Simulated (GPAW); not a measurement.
# Optical response of CaRu2N2, part 2 of 2

Aim: the dielectric function of CaRu2N2, and the optical constants that follow from it.

GPAW 26.7.0; DFT, revPBE, plane-wave PAW (GPAW data sets), scalar-relativistic, RPA, optical limit.

So far. Step 2 (Ground state): There are states at the Fermi level within the smearing, so the occupations stay smeared and the carriers get a Drude term.

## 4. Dielectric function, RPA

Transitions between filled and empty bands, summed over the zone, give the optical response, so mesh, band count and broadening shape it.

The induced potential is part of this response.

This step: DFT, revPBE, plane-wave PAW (GPAW data sets), scalar-relativistic, RPA, optical limit (GPAW 26.7.0).

Contents of df.py:

```python
from gpaw.response.df import DielectricFunction

df = DielectricFunction('full.gpw', frequencies={'type': 'nonlinear', 'domega0': 0.03, 'omega2': 8},
                        ecut=80,
                        eta=0.1,
                        nbands=49,
                        rate=0.1,
                        txt='df.txt')
for direction in ['x', 'y', 'z']:
    df.get_dielectric_function(xc='RPA', direction=direction, filename=f'df_{direction}.csv')
```

The run is started by

```
$ OMP_NUM_THREADS=1 python df.py
```

Numbers of over 12 decimals in the logs are rounded to 6 here.

The program printed:

```text
Using integrator: PointIntegrator
NonLinearFrequencyDescriptor(from 0.000 to 93.938 eV, 535 points)
Nonperiodic BCs:  [False False False]
Using integrator: PointIntegrator
NonLinearFrequencyDescriptor(from 0.000 to 93.938 eV, 535 points)
Nonperiodic BCs:  [False False False]
Using integrator: PointIntegrator

Calculating chi0 body with:
    Ground state adapter containing:
    Number of spins: 1
    Number of kpoints: 864
    Number of irreducible kpoints: 242
    Number of completely occupied states: 23
    Number of partially occupied states: 28

    Linear response parametrization:
    q_c: [0.0, 0.0, 0.0]
    Number of frequency points: 535
    Planewave cutoff: 80.0
    Number of bands: 49
    Number of planewaves: 101
    Broadening (eta): 0.1

Integrating chi0 body.

Symmetries of q_c:
    Direct symmetries (Uq -> q): 4
    Indirect symmetries (TUq -> q): 0
In total 4 allowed symmetries.

242 groups of equivalent kpoints. 71.990741% reduction.

Integral kind: spectral function

Calculating chi0 optical extensions with:
    Ground state adapter containing:
    Number of spins: 1
    Number of kpoints: 864
    Number of irreducible kpoints: 242
    Number of completely occupied states: 23
    Number of partially occupied states: 28

    Linear response parametrization:
    Number of frequency points: 535
    Planewave cutoff: 80.0
    Number of bands: 49
    Number of planewaves: 101
    Broadening (eta): 0.1
Integrating chi0 head and wings.

Symmetries of q_c:
    Direct symmetries (Uq -> q): 4
    Indirect symmetries (TUq -> q): 0
In total 4 allowed symmetries.

242 groups of equivalent kpoints. 71.990741% reduction.

Integral kind: spectral function wings

Calculating drude chi0 with:
    Number of frequency points:535
    Plasma frequency decay rate: 0.1 eV

    Ground state adapter containing:
    Number of spins: 1
    Number of kpoints: 864
    Number of irreducible kpoints: 242
    Number of completely occupied states: 23
    Number of partially occupied states: 28

Symmetries of q_c:
    Direct symmetries (Uq -> q): 4
    Indirect symmetries (TUq -> q): 0
In total 4 allowed symmetries.

242 groups of equivalent kpoints. 71.990741% reduction.

Integral kind: intraband
Plasma frequency:
[[3.69-0.j   0.  +0.j   0.  -0.57j]
 [0.  +0.j   3.4 +0.j   0.  +0.j  ]
 [0.  -0.57j 0.  +0.j   3.04-0.j  ]]
```

Wall time 2.3 min (1 thread of Intel Xeon Platinum 8259CL at 2.50GHz (Skylake/Cascade Lake), shared host); peak memory 0.54 GiB.

Some rows of df_x.csv (energy; Re and Im without local fields; Re and Im with them):

```text
0.000000, 1486.168012, -0.000000, 1484.034382, -0.000000
0.460735, -16.582578, 93.111517, -17.514831, 91.903260
0.943989, -8.495656, 42.476128, -8.782445, 41.730146
1.451455, -9.908349, 26.744535, -9.834959, 26.233734
1.984998, -3.737158, 14.744471, -3.670353, 14.513187
2.546682, 1.987633, 15.071819, 1.982952, 14.826190
3.138794, -1.716471, 14.528966, -1.739230, 14.179430
3.763875, -3.594104, 9.832084, -3.609021, 9.667571
4.424758, -1.816298, 6.143343, -2.003110, 6.357417
5.124608, -0.896413, 5.885189, -1.188433, 5.660349
5.866977, -0.546669, 4.259311, -0.897955, 4.050053
6.655862, -0.215535, 5.077232, -0.347904, 4.632072
7.495775, -1.024274, 4.348723, -1.027530, 4.001033
8.391833, -0.930604, 3.052816, -0.930779, 2.929943
9.349861, -0.870765, 2.835067, -0.668001, 2.732491
10.376517, -0.552975, 2.331806, -0.438872, 2.262240
11.479449, -0.198771, 2.538117, -0.061499, 2.492013
12.667487, -0.751147, 1.593235, -0.808957, 1.645826
13.950874, -0.056991, 1.310264, -0.112979, 1.270873
15.341572, 0.279919, 1.093362, 0.173967, 1.042145
16.853625, 0.271325, 1.120151, 0.208115, 1.070467
18.503643, 0.499498, 1.304853, 0.473699, 1.125827
```

Sum at mesh points, not converged in k. The Im ε by photon energy; read off at these points:

```
photon energy (eV)  E ∥ x  E ∥ y  E ∥ z
              0.50   83.9   87.2   54.7
              1.00   40.5   40.8   22.8
              1.50   24.9   29.6   7.71
              2.00   14.4   15.4   7.01
              2.50   13.8   13.8   4.41
              2.66   16.5   16.3   4.45
              3.00   13.5   14.5   3.72
              3.50   10.9   12.2   3.97
              4.00   7.79   7.90   6.18
              4.20   6.77   6.51   7.91
              4.50   6.46   6.56   5.92
              5.00   5.57   5.67   4.26
              5.50   4.92   4.86   5.26
              6.00   3.89   4.12   5.66
              6.33   4.50   4.53   5.79
              6.50   4.81   4.79   5.26
              7.00   4.86   4.59   4.86
              7.50   3.99   3.88   4.87
              8.00   3.69   3.49   3.84
              8.50   2.90   2.89   3.99
              9.00   2.87   2.76   4.64
              9.50   2.55   2.78   3.55
             10.00   2.59   2.65   3.18
             10.50   2.20   2.16   3.35
             11.00   2.31   2.35   4.21
             11.50   2.51   2.52   2.95
             12.00   2.45   2.53   1.91
             12.50   1.97   2.00   1.88
             13.00   1.44   1.44   1.42
             13.50   1.35   1.32   1.11
             14.00   1.27   1.25  0.934
             14.50   1.29   1.22  0.746
             15.00   1.13   1.11  0.746
             15.50   1.11   1.07  0.963
             16.00   1.19   1.19   1.15
             16.50   1.19   1.19   1.36
             17.00   1.10   1.06   1.40
             17.50   1.05   1.05   1.12
             18.00   1.03   1.10   1.07
             18.50   1.12   1.26   1.10
```

Values under 1 per cm are given as 1; sum at mesh points, not converged in k. Absorption coefficient against photon energy:

```
photon energy (eV)  E ∥ x (1/cm)  E ∥ y (1/cm)  E ∥ z (1/cm)
             0.492         3.5e5         3.4e5         2.7e5
             1.010         4.9e5         4.7e5         4.9e5
             1.486         6.4e5         6.6e5         3.8e5
             1.985         6.1e5         6.1e5         3.7e5
             2.508         6.3e5         6.2e5         3.1e5
             3.018         8.3e5         8.2e5         2.9e5
             3.510         9.9e5         1.1e6         3.0e5
             3.980         1.0e6         1.0e6         4.8e5
             4.516         9.5e5         9.3e5         6.9e5
             4.981         9.7e5         9.9e5         5.3e5
             5.515         1.1e6         1.0e6         7.1e5
             6.021         9.1e5         9.5e5         8.3e5
             6.494         1.0e6         1.0e6         9.5e5
             6.985         1.2e6         1.2e6         1.0e6
             7.496         1.2e6         1.2e6         1.1e6
             8.026         1.3e6         1.2e6         1.0e6
             8.516         1.2e6         1.2e6         1.0e6
             9.023         1.1e6         1.1e6         1.4e6
             9.483         1.2e6         1.2e6         1.3e6
            10.026         1.2e6         1.3e6         1.2e6
            10.519         1.2e6         1.2e6         1.3e6
            11.029         1.2e6         1.2e6         1.7e6
            11.479         1.3e6         1.3e6         1.8e6
            12.023         1.5e6         1.5e6         1.5e6
            12.504         1.6e6         1.6e6         1.5e6
            13.000         1.3e6         1.4e6         1.5e6
            13.512         1.2e6         1.3e6         1.2e6
            14.040         1.2e6         1.2e6         1.1e6
            14.493         1.2e6         1.2e6         8.6e5
            14.960         1.2e6         1.2e6         7.2e5
            15.536         1.0e6         1.0e6         8.0e5
            16.031         1.2e6         1.1e6         9.2e5
            16.541         1.2e6         1.2e6         1.1e6
            16.959         1.1e6         1.1e6         1.3e6
            17.496         1.1e6         1.1e6         1.1e6
            18.049         1.1e6         1.1e6         1.0e6
            18.504         1.1e6         1.2e6         9.8e5
```

Sum at mesh points, not converged in k. Table of reflectivity at normal incidence by photon energy; read off at these points:

```
photon energy (eV)  E ∥ x (%)  E ∥ y (%)  E ∥ z (%)
              0.50       75.4       74.3       69.5
              1.00       66.4       65.3       72.6
              1.50       64.6       65.1       51.7
              2.00       53.6       53.3       35.8
              2.50       45.3       44.9       23.2
              3.00       48.9       48.3       18.9
              3.34       53.8       55.1       19.0
              3.50       52.7       54.9       21.3
              4.00       51.6       52.3       27.6
              4.50       42.3       41.0       29.0
              5.00       39.8       40.9       21.1
              5.50       42.0       41.5       24.9
              6.00       31.6       32.4       26.5
              6.50       31.5       31.7       27.4
              7.00       35.0       35.2       27.2
              7.10       35.8       35.2       26.2
              7.50       34.6       33.7       27.6
              8.00       34.2       33.7       23.0
              8.50       31.9       30.0       22.2
              9.00       25.0       24.0       28.7
              9.28       30.0       28.1       28.9
              9.50       28.1       27.5       26.7
             10.00       25.1       26.2       22.5
             10.50       24.5       25.2       23.7
             11.00       22.2       22.2       30.8
             11.50       22.9       23.1       37.5
             11.71       25.1       25.4       40.1
             12.00       25.7       25.6       34.3
             12.50       33.0       33.4       31.5
             12.59       33.4       33.8       32.1
             13.00       27.2       29.6       34.6
             13.50       22.3       24.2       27.4
             14.00       19.3       20.5       23.0
             14.50       17.6       18.0       15.3
             15.00       19.2       18.7       7.36
             15.50       11.9       12.0       6.25
             16.00       14.0       13.8       7.05
             16.50       15.0       14.8       8.84
             17.00       12.7       11.9       12.5
             17.50       12.0       10.9       9.45
             18.00       9.77       9.46       8.63
             18.50       9.36       10.3       6.16
```

The loss function −Im 1/ε at q → 0 has structure finer than the step of the table below, so its rows give means over 0.5 eV, whole bins alone (the curve runs from 0.305 to 18.7 eV). Peaks (eV: height): E ∥ x 15.15: 0.978, 17.72: 0.933; E ∥ y 15.25: 0.960, 16.75: 0.918; E ∥ z 14.59: 1.32, 17.39: 0.775.

Sum at mesh points, not converged in k. Loss function −Im 1/ε at q → 0 against energy loss; means over each step:

```
energy loss (eV)   E ∥ x   E ∥ y   E ∥ z
             1.0  0.0219  0.0226  0.0308
             1.5  0.0349  0.0322   0.103
             2.0  0.0614  0.0632   0.154
             2.5  0.0704  0.0708   0.194
             3.0  0.0709  0.0676   0.168
             3.5  0.0806  0.0713   0.108
             4.0   0.106   0.103  0.0989
             4.5   0.141   0.140   0.158
             5.0   0.163   0.156   0.162
             5.5   0.181   0.181   0.150
             6.0   0.244   0.236   0.149
             6.5   0.215   0.214   0.173
             7.0   0.210   0.218   0.197
             7.5   0.238   0.243   0.211
             8.0   0.254   0.262   0.246
             8.5   0.320   0.328   0.227
             9.0   0.349   0.355   0.220
             9.5   0.368   0.351   0.285
            10.0   0.387   0.375   0.306
            10.5   0.439   0.435   0.288
            11.0   0.440   0.431   0.243
            11.5   0.406   0.403   0.280
            12.0   0.401   0.391   0.410
            12.5   0.440   0.427   0.467
            13.0   0.619   0.592   0.553
            13.5   0.717   0.715   0.791
            14.0   0.771   0.782    1.02
            14.5   0.766   0.802    1.26
            15.0   0.880   0.889   0.982
            15.5   0.850   0.876   0.705
            16.0   0.797   0.799   0.611
            16.5   0.838   0.839   0.579
            17.0   0.887   0.888   0.665
            17.5   0.913   0.874   0.755
            18.0   0.850   0.785   0.754
```

Sum at mesh points, not converged in k. The Im ε, E ∥ x by photon energy; read off at these points:

```
photon energy (eV)  without local fields  with local fields
               1.0                  41.4               40.5
               2.0                  14.6               14.4
               2.7                  16.0               16.0
               3.0                  13.9               13.5
               4.0                  7.92               7.79
               5.0                  5.77               5.57
               6.0                  4.17               3.89
               7.0                  5.21               4.86
               8.0                  3.99               3.69
               9.0                  3.31               2.87
              10.0                  2.71               2.59
              11.0                  2.40               2.31
              12.0                  2.40               2.45
              13.0                  1.42               1.44
              14.0                  1.31               1.27
              15.0                  1.14               1.13
              16.0                  1.28               1.19
              17.0                  1.16               1.10
              18.0                  1.18               1.03
```

At chosen wavelengths:

```
wavelength (nm)   n x    k x  R (%) x   1/α x   n y    k y  R (%) y   1/α y
           1064  4.12  4.966     67.6   17 nm  4.40  4.597     65.0   18 nm
            633  2.36  3.118     55.1   16 nm  2.51  3.067     53.8   16 nm
            532  2.42  2.596     47.5   16 nm  2.54  2.419     44.7   18 nm
            450  2.56  2.894     51.3   12 nm  2.71  2.819     50.1   13 nm
            405  2.53  2.740     49.3   12 nm  2.71  2.726     48.8   12 nm
            365  2.05  2.894     53.6   10 nm  2.20  3.080     55.4  9.4 nm
            308  1.52  2.478     51.3  9.9 nm  1.53  2.526     52.2  9.7 nm
```

A polished face would reflect 43 % of daylight and look faintly red (CIE x = 0.330, y = 0.334 under D65).

## 5. What came out

At this level (revPBE, RPA) CaRu2N2 is a metal. The mesh is too coarse to trust the carriers' weight, the reflectivity or the colour to better than tens of per cent. A polished face would reflect 43 % of daylight and look faintly red (CIE x = 0.330, y = 0.334 under D65). The carriers' damping of 0.1 eV is typed, not computed; it shapes the response at the lowest energies. The curves end at 19 eV, about where the summed bands run out. In this version of GPAW the matrix elements of the optical limit are incomplete, which can lower ε − 1 by up to a tenth where first-row anions or d states rule, and shift it by more in d metals. GPAW's carrier term has the form −ωp²/(ω + i·rate)², which damps like twice the rate and fails at low energy, so the curves leave the lowest energies out. The sum runs over mesh points 0.19 Å⁻¹ apart with no interpolation, so peaks are partly noise of the mesh, and the Drude plasma energy, a sum over the Fermi surface, isn't converged.

[Machine, clock and banner lines and Python warnings are left out of the logs.]

[Logs are printed without paths, hosts, clocks, repeated set-up lines and the standing remarks that a program may print on its own settings, such as how far it seeks lower states.]

[Hosts, paths, dates, database ids (printed as entryN), source tags and the programs' standing remarks are cut or masked in the printed files.]
